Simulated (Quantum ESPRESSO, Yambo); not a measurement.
# TlBr (Pm-3m): Bethe-Salpeter spectra with Yambo, part 2 of 3

Wanted: excitons and ε₂ of TlBr (Pm-3m), with cost.

Quantum ESPRESSO 7.5 and Yambo 5.3.0; PBE and many-body steps on it, plane waves. Known limits of the many-body steps: not at the basis limit; no spin-orbit coupling in some runs; coarse k mesh; bindings not settled in the k mesh.

So far. Step 4 (Screening and self-energy, 4×4×4 mesh, 162 bands …): The gap on the mesh goes from 1.86 eV to 3.45 eV, a correction of +1.58 eV. Step 5 (Empty states on the mesh, 4×4×4 mesh, 66 bands): On this mesh the gap is 1.252 eV.

## (7) Excitons

Optical absorption needs the electron-hole interaction, solved here in a basis of vertical transitions on the mesh.

This step: Bethe-Salpeter equation on PBE with a scissors shift with spin-orbit coupling, plane waves, norm-conserving pseudopotentials.

Input file bse3.in:

```
optics
bss
bse
em1s
dipoles
rim_cut
RandQpts= 1000000
RandGvec= 1 RL
Chimod= "HARTREE"
BSKmod= "SEX"
BSEmod= "resonant"
BSSmod= "d"
BSENGexx= 20 Ry
BSENGBlk= 4 Ry
% BSEQptR
 1 | 1 |
%
% BSEBands
 35 | 44 |
%
% BEnRange
 0 | 5 | eV
%
% BDmRange
 0.1 | 0.1 | eV
%
BEnSteps= 101
% BLongDir
 1 | 0 | 0 |
%
% BndsRnXs
 19 | 66 |
%
NGsBlkXs= 4 Ry
% LongDrXs
 1 | 1 | 1 |
%
% KfnQP_E
 1.583 | 1.0 | 1.0 |
%
WRbsWF
FFTGvecs= 34 Ry
```

Launch:

```bash
> OMP_NUM_THREADS=2 mpirun -n 2 yambo -F bse3.in -J bse3 -C bse3 > bse3.log
```

Log:

```text
 Yambo, version 5.3.0

 [02] CORE Variables Setup
 =========================

  [... cell, symmetries and grids as in the set-up ...]

  [02.05] Energies & Occupations
  ==============================

  [X] === General ===
  [X] Electronic Temperature                        :  0.000000  0.000000 [eV K]
  [X] Bosonic    Temperature                        :  0.000000  0.000000 [eV K]
  [X] Finite Temperature mode                       : no
  [X] El. density                                   :  0.60275E+24 [cm-3]
  [X] Fermi Level                                   :  7.565576 [eV]

  [X] === Gaps and Widths ===
  [X] Conduction Band Min                           :  1.251539 [eV]
  [X] Valence Band Max                              :  0.000000 [eV]
  [X] Filled Bands                                  :   38
  [X] Empty Bands                                   :   39   66
  [X] Direct Gap                                    :  1.652493 [eV]
  [X] Direct Gap localized at k                     :  3
  [X] Indirect Gap                                  :  1.251539 [eV]
  [X] Indirect Gap between kpts                     :   3  10
  [X] Last valence band width                       :  1.849228 [eV]
  [X] 1st conduction band width                     :  4.390732 [eV]

 [03] Transferred momenta grid and indexing
 ==========================================

 [BZ sampling] Q-grid is User defined and/or read from the database

 IBZ Q-points                                      :  10
 BZ  Q-points                                      :   64

 K/Q-points units:
 rlu = crystal or reduced units; cc = cartesian coordinates; iku = interal k-units

 Q [ 1]         [rlu]:  0.000000  0.000000  0.000000
 Q [ 2]         [rlu]:  0.000000  0.000000  0.250000
 Q [ 3]         [rlu]:  0.000000  0.000000 -0.500000
 Q [ 4]         [rlu]:  0.000000  0.250000  0.250000
 Q [ 5]         [rlu]:  0.000000  0.250000 -0.500000
 Q [ 6]         [rlu]:  0.000000 -0.500000 -0.500000
 Q [ 7]         [rlu]:  0.250000  0.250000  0.250000
 Q [ 8]         [rlu]:  0.250000  0.250000 -0.500000
 Q [ 9]         [rlu]:  0.250000 -0.500000 -0.500000
 Q [10]         [rlu]: -0.500000 -0.500000 -0.500000

  [03.01] X + BSE indexes
  =======================

   [03.01.01] Sigma indexes
   ========================

 [04] Coloumb potential Random Integration (RIM)
 ===============================================

  [04.01] RIM initialization
  ==========================

  * Diagonal components only detected *

  8 x (sBL volume)        :  0.072879 [a.u.]
  sBZ random points       :  1000000
  Points outside the sBZ  :   7992674
  RL volume               :  0.583034 [a.u.]
  Integrated volume       :  0.583568 [a.u.]

  [04.02] RIM integrals
  =====================

  Gamma point sphere radius             :  0.075768 [a.u.]
  Points outside the sphere             :   799758
  [Int_sBZ(q=0) 1/q^2]*(Vol_sBZ)^(-1/3) =:  7.677921
                                 should be <:  7.795600

  Summary of Coulomb integrals for non-metallic bands |Q|[au] RIM/Bare

  Q [1] 0.100000E-4 0.984904 * Q [2] 0.208852 1.050352
  Q [4] 0.295361 1.048056 * Q [7] 0.361742 1.034451
  Q [3] 0.417703 1.019613 * Q [5] 0.467007 1.017752
  Q [8] 0.511580 1.015471 * Q [6] 0.590722 1.012155
  Q [9] 0.626555 1.010963 * Q [10] 0.723483 1.008585

 [05] External/Internal QP corrections
 =====================================

 [QP_apply] Action to be applied: USER defined scissor

  [05.01]  QP corrections report
  ==============================

  [K+QP] === General ===
  [K+QP] Electronic Temperature                     :  0.000000  0.000000 [eV K]
  [K+QP] Bosonic    Temperature                     :  0.000000  0.000000 [eV K]
  [K+QP] Finite Temperature mode                    : no
  [K+QP] El. density                                :  0.60275E+24 [cm-3]
  [K+QP] Fermi Level                                :  0.000000 [eV]

  [K+QP] === Gaps and Widths ===
  [K+QP] Conduction Band Min                        :  2.834539 [eV]
[...]
[K+QP] Indirect Gap between kpts                  :   3  10
  [K+QP] Last valence band width                    :  1.849228 [eV]
  [K+QP] 1st conduction band width                  :  4.390732 [eV]

  [coarse-grid] Minimum Bare Gap        [ev]:  1.251539
  [coarse-grid] Minimum Gap Correction  [ev]:  1.583000

  Eqp @ K [ 1]
  -125.0901 -125.0901  -85.3289  -85.3289  -65.1193  -65.1193  -65.1193  -65.1193
  -60.17029 -60.17029 -60.17029 -60.17029 -59.08565 -59.08565 -59.08551 -59.08551
  -59.08551 -59.08551 -13.79723 -13.79723 -11.30956 -11.30956 -11.30956 -11.30956
  -9.160885 -9.160885 -9.160885 -9.160885 -9.042103 -9.042102 -4.654701 -4.654701
  -1.739809 -1.739808 -1.184270 -1.184270 -1.184270 -1.184270  7.225271  7.225272
   8.575683  8.575684  8.575685  8.575686  9.380172  9.380172  9.380172  9.380172
[...]
17.50209  17.50209
  Eqp @ K [ 2]
[...]
19.94699  19.94705
  Eqp @ K [ 3]
[...]
20.50497  20.50498
  Eqp @ K [ 4]
[...]
20.84199  20.84242
  Eqp @ K [ 5]
[...]
21.96748  21.96753
  Eqp @ K [ 6]
[...]
20.21717  20.21720
  Eqp @ K [ 7]
[...]
20.68394  20.68396
  Eqp @ K [ 8]
[...]
20.92510  20.92511
  Eqp @ K [ 9]
[...]
17.95859  17.95859  18.05642  18.05642  19.95233  19.95233  20.22913  20.22913
   20.71383  20.71384
  -60.17027 -60.17027 -60.17027 -60.17027 -59.08568 -59.08568 -59.08546 -59.08546
     [... 5 further rows ...]
   18.37979  18.37979  19.04348  19.04348  19.04348  19.04349  20.90879  20.90881
   21.91244  21.91245

 [06] Dipoles
 ============

  [06.01] Setup: observables and procedures
  =========================================

  [WARNING] [x,Vnl] slows the Dipoles computation. To neglect it rename the ns.kb_pp file

  [WARNING] [r,Vnl^pseudo] included in position and velocity dipoles.

  [WARNING] In case H contains other non local terms, these are neglected

 [07] Static Dielectric Matrix
 =============================

 [WR./bse3//ndb.em1s]------------------------------------------------------------
  Brillouin Zone Q/K grids (IBZ/BZ)                :   10   64   10   64
  RL vectors                                       :  1419 [WF]
  Coulomb cutoff potential                         : none
  Electronic Temperature                           :  0.000000 [K]
  Bosonic    Temperature                           :  0.000000 [K]
  Static diel. fun.  energies                      : Perdew, Burke & Ernzerhof(X)+Perdew, Burke & Ernzerhof(C)
  wavefunctions                                    : Perdew, Burke & Ernzerhof(X)+Perdew, Burke & Ernzerhof(C)
  Global Gauge                                     : length
  X matrix size                                    :   81
  X band range                                     :   19   66
  X e/h energy range                               : -1.000000 -1.000000 [eV]
  X Time ordering                                  : T
  X Hxc Kernel                                     : HARTREE
  X Drude frequency                                :  0.000000  0.000000
  X poles                                          :  100.0000 [o/o]
  RL vectors in the sum                            :  1419
  [r,Vnl] included                                 : yes
  Field direction                                  :  0.577350E-5  0.577350E-5  0.577350E-5
  BZ energy Double Grid                            : no
  BZ energy DbGd points                            : 0
  BZ Q point size factor                           : -1.000000
  X Optical Averaged directions                    : none

 [08] Bethe Salpeter Equation driver
 ===================================

  [08.01] Bethe Salpeter Equation @q1
  ===================================

   [08.01.01] Transition pre-analysis @q1
   ======================================

   [08.01.02] Transition Groups build-up @q1
   =========================================

   [BSK] Transition groups (total):  20
   [BSK] Size (resonant):  1536
   [BSK]         (total):  1536
   [BSK] N. of matrices :  1

   [08.01.03] Loading Dipoles @q1
   ==============================

   [08.01.04] Independent Particles properties @q1
   ===============================================

   ==========================================================

   [BSE] Exchange components :   691
   [BSE] Correlation components :   81  301

    [08.01.05.01] Screened interaction header I/O
    =============================================

    [08.01.05.02] Main kernel loop
    ==============================

    [08.01.05.03] Wave-Function Phases
    ==================================

    [BSE] WF phases found       :  14.79167 [o/o]

   [08.01.06] BSE solver(s) @q1
   ============================

   [08.01.07] Diago Solver @q1
   ===========================

 [11] Game Over & Game summary
```

Numbers from this step:

* transitions in the window: 1536
* direct gap of the transition levels: 3.235 eV
* lowest state: 2.914 eV
* first strong exciton (over a fiftieth of the strongest listed): 2.916 eV
* binding of the lowest state below the direct gap: 0.3211 eV
* Coulomb term of one mesh cell: 0.3558 eV

The binding is 0.90 times the screened Coulomb term of one mesh cell (0.36 eV), so it is not shown settled.

The lowest state lies at 2.914 eV, 0.321 eV under the direct gap.

Lines within 3 meV are set at the lowest of them, and the highest group, which the list may cut short, is left out. Exciton lines, with heights relative to the strongest:

```
position (eV)  lines merged  strength, relative
        2.914             4                  81
        2.926             5                 0.0
        2.946             3                  84
        3.593             5                 0.0
        3.605             3                 100
```

The ε₂ has structure finer than the step of the table below, so its rows give means over 0.2 eV, whole bins alone (the curve runs from 0 to 5 eV). Peaks (eV: height): BSE 2.95: 12.3, 3.60: 8.25, 4.95: 20.2; no electron-hole interaction 3.25: 9.93, 3.90: 6.04, 4.70: 2.70.

Field along x; broadening 0.1 eV; transition window only. Limits: finite bands, cutoff and mesh; coarse k mesh; exciton not shown settled in the k mesh. Table of ε₂ by photon energy; means over each step:

```
photon energy (eV)     BSE  no electron-hole interaction
               0.2  0.0532                        0.0393
               0.4  0.0593                        0.0432
               0.6  0.0667                        0.0477
               0.8  0.0757                        0.0531
               1.0  0.0870                        0.0595
               1.2   0.101                        0.0675
               1.4   0.121                        0.0776
               1.6   0.147                        0.0906
               1.8   0.186                         0.108
               2.0   0.248                         0.133
               2.2   0.358                         0.170
               2.4   0.597                         0.232
               2.6    1.34                         0.352
               2.8    5.74                         0.653
               3.0    8.68                          1.91
               3.2    2.41                          7.58
               3.4    2.56                          3.56
               3.6    6.55                          1.48
               3.8    2.54                          3.28
               4.0    1.39                          4.07
               4.2    2.21                          1.22
               4.4    4.58                         0.961
               4.6    6.52                          1.91
               4.8    16.4                          2.08
```

## (8) Empty states on the mesh, 6×6×6 mesh, 66 bands

This step: Quantum ESPRESSO 7.5; DFT, PBE with spin-orbit coupling, plane waves, norm-conserving pseudopotentials.

Input file pw.in:

```
&control
  calculation = 'nscf'
  prefix = 'x'
  outdir = 'o'
  pseudo_dir = 'pseudo'
/
&system
  ibrav = 0
  nat = 2
  ntyp = 2
  ecutwfc = 76.0
  nbnd = 66
  force_symmorphic = .true.
  noncolin = .true.
  lspinorb = .true.
/
&electrons
  conv_thr = 1e-9
  electron_maxstep = 80
  diago_full_acc = .true.
  diago_thr_init = 5e-6
/
ATOMIC_SPECIES
  Tl 204.38 Tl.upf
  Br 79.904 Br.upf
CELL_PARAMETERS angstrom
  3.9800000000 0.0000000000 0.0000000000
  0.0000000000 3.9800000000 0.0000000000
  0.0000000000 0.0000000000 3.9800000000
ATOMIC_POSITIONS crystal
  Tl 0.0000000000 0.0000000000 0.0000000000
  Br 0.5000000000 0.5000000000 0.5000000000
K_POINTS automatic
  6 6 6 0 0 0
```

Launch:

```bash
> OMP_NUM_THREADS=1 mpirun -n 4 pw.x -nk 4 -in pw.in > pw.out
```

Log:

```text
[banner, memory and clock lines left out]
Program PWSCF v.7.5 starts

     Atomic positions and unit cell read from directory:
     o/x.save/

     Message from routine setup:
     using ibrav=0 with symmetry is DISCOURAGED, use correct ibrav instead

     G-vector sticks info

     bravais-lattice index     =            0
     lattice parameter (alat)  =       7.5211  a.u.
     unit-cell volume          =     425.4473 (a.u.)^3
     number of atoms/cell      =            2
     number of atomic types    =            2
     number of electrons       =        38.00
[...]
-117.5247-117.5247 -77.7633 -77.7633 -57.5538 -57.5538 -57.5537 -57.5537
[...]
26.0095  26.0096

          k = 0.0000 0.0000 0.3333 (  4769 PWs)   bands (ev):

  -117.5246-117.5246 -77.7634 -77.7634 -57.5540 -57.5540 -57.5537 -57.5537
[...]
18.7786  18.7786  20.8042  20.8042  21.0374  21.0374  21.2636  21.2636
    21.7054  21.7054  23.8067  23.8068  23.9966  23.9966  24.5162  24.5162
    26.8582  26.8582

          k = 0.0000 0.0000-0.5000 (  4748 PWs)   bands (ev):

     [... further k-points ...]

     highest occupied, lowest unoccupied level (ev):     7.5656    8.8171

     XML data file, pseudopotentials, collected wavefunctions
```

It took 15 s on 4 MPI ranks; peak memory 0.46 GiB; 60 s of CPU time.

This step gave:

```yaml
gap: 1.252 eV
k_of_the_valence_top: 0, 0, -0.5
k_of_the_conduction_bottom: -0.5, -0.5, -0.5
least_direct_gap: 1.652 eV
k_points_computed: 20
lowest_point_of_the_top_converged_band_above_the_valence_top: 15.92 eV
```

On this mesh the gap is 1.252 eV.

## (9) Conversion and set-up

This step: Yambo 5.3.0; conversion and set-up on PBE with spin-orbit coupling, plane waves, norm-conserving pseudopotentials.

Launch:

```bash
> (cd o/x.save; p2y > p2y.log; mv SAVE ../..); yambo > setup.log
```

Log:

```text
 Yambo, version 5.3.0

 [02] CORE Variables Setup
 =========================

  [02.01] Unit cells
  ==================

  Cell kind             :  CUB
  Atoms in the cell     :  Tl  Br
  number of Tl atoms    :  1
  number of Br atoms    :  1

  List of atomic masses
  Mass of Tl    :  204.3800
  Mass of Br    :  79.90400

  List of atomic coordinates    : [cc]
  Tl1       :  0.000000  0.000000  0.000000  order 1
  Br1       :  3.760555  3.760555  3.760555  order 2

  Alat factors          :  7.521110  7.521110  7.521110 [a.u.]
  Direct lattice volume :  425.4473 [a.u.]
[...]
K/Q-points units:
 rlu = crystal or reduced units; cc = cartesian coordinates; iku = interal k-units

 Q [ 1]         [rlu]:  0.000000  0.000000  0.000000
 Q [ 2]         [rlu]:  0.000000  0.000000  0.166667
 Q [ 3]         [rlu]:  0.000000  0.000000  0.333333
[...]
Q [ 8]         [rlu]:  0.000000  0.333333  0.333333
 Q [ 9]         [rlu]:  0.000000  0.333333 -0.500000
 Q [10]         [rlu]:  0.000000 -0.500000 -0.500000
     [... 8 further rows ...]
 Q [19]         [rlu]:  0.333333 -0.500000 -0.500000
 Q [20]         [rlu]: -0.500000 -0.500000 -0.500000

  [03.01] X indexes
  =================

   [03.01.01] Sigma indexes
   ========================

 [06] Game Over & Game summary
```

(Continued in part 3 of 3.)

[Paths, hosts, dates, memory and timing lines, banners, echoed tables and standing remarks are left out of the program output.]

[Logs are printed without paths, hosts, clocks, repeated set-up lines and the standing remarks that a program may print on its own settings, such as how far it seeks lower states.]

[Runs of the session that timed out or met a known fault of the program may be left out.]

[Hosts, paths, dates, database ids (printed as entryN), source tags and the programs' standing remarks are cut or masked in the printed files.]
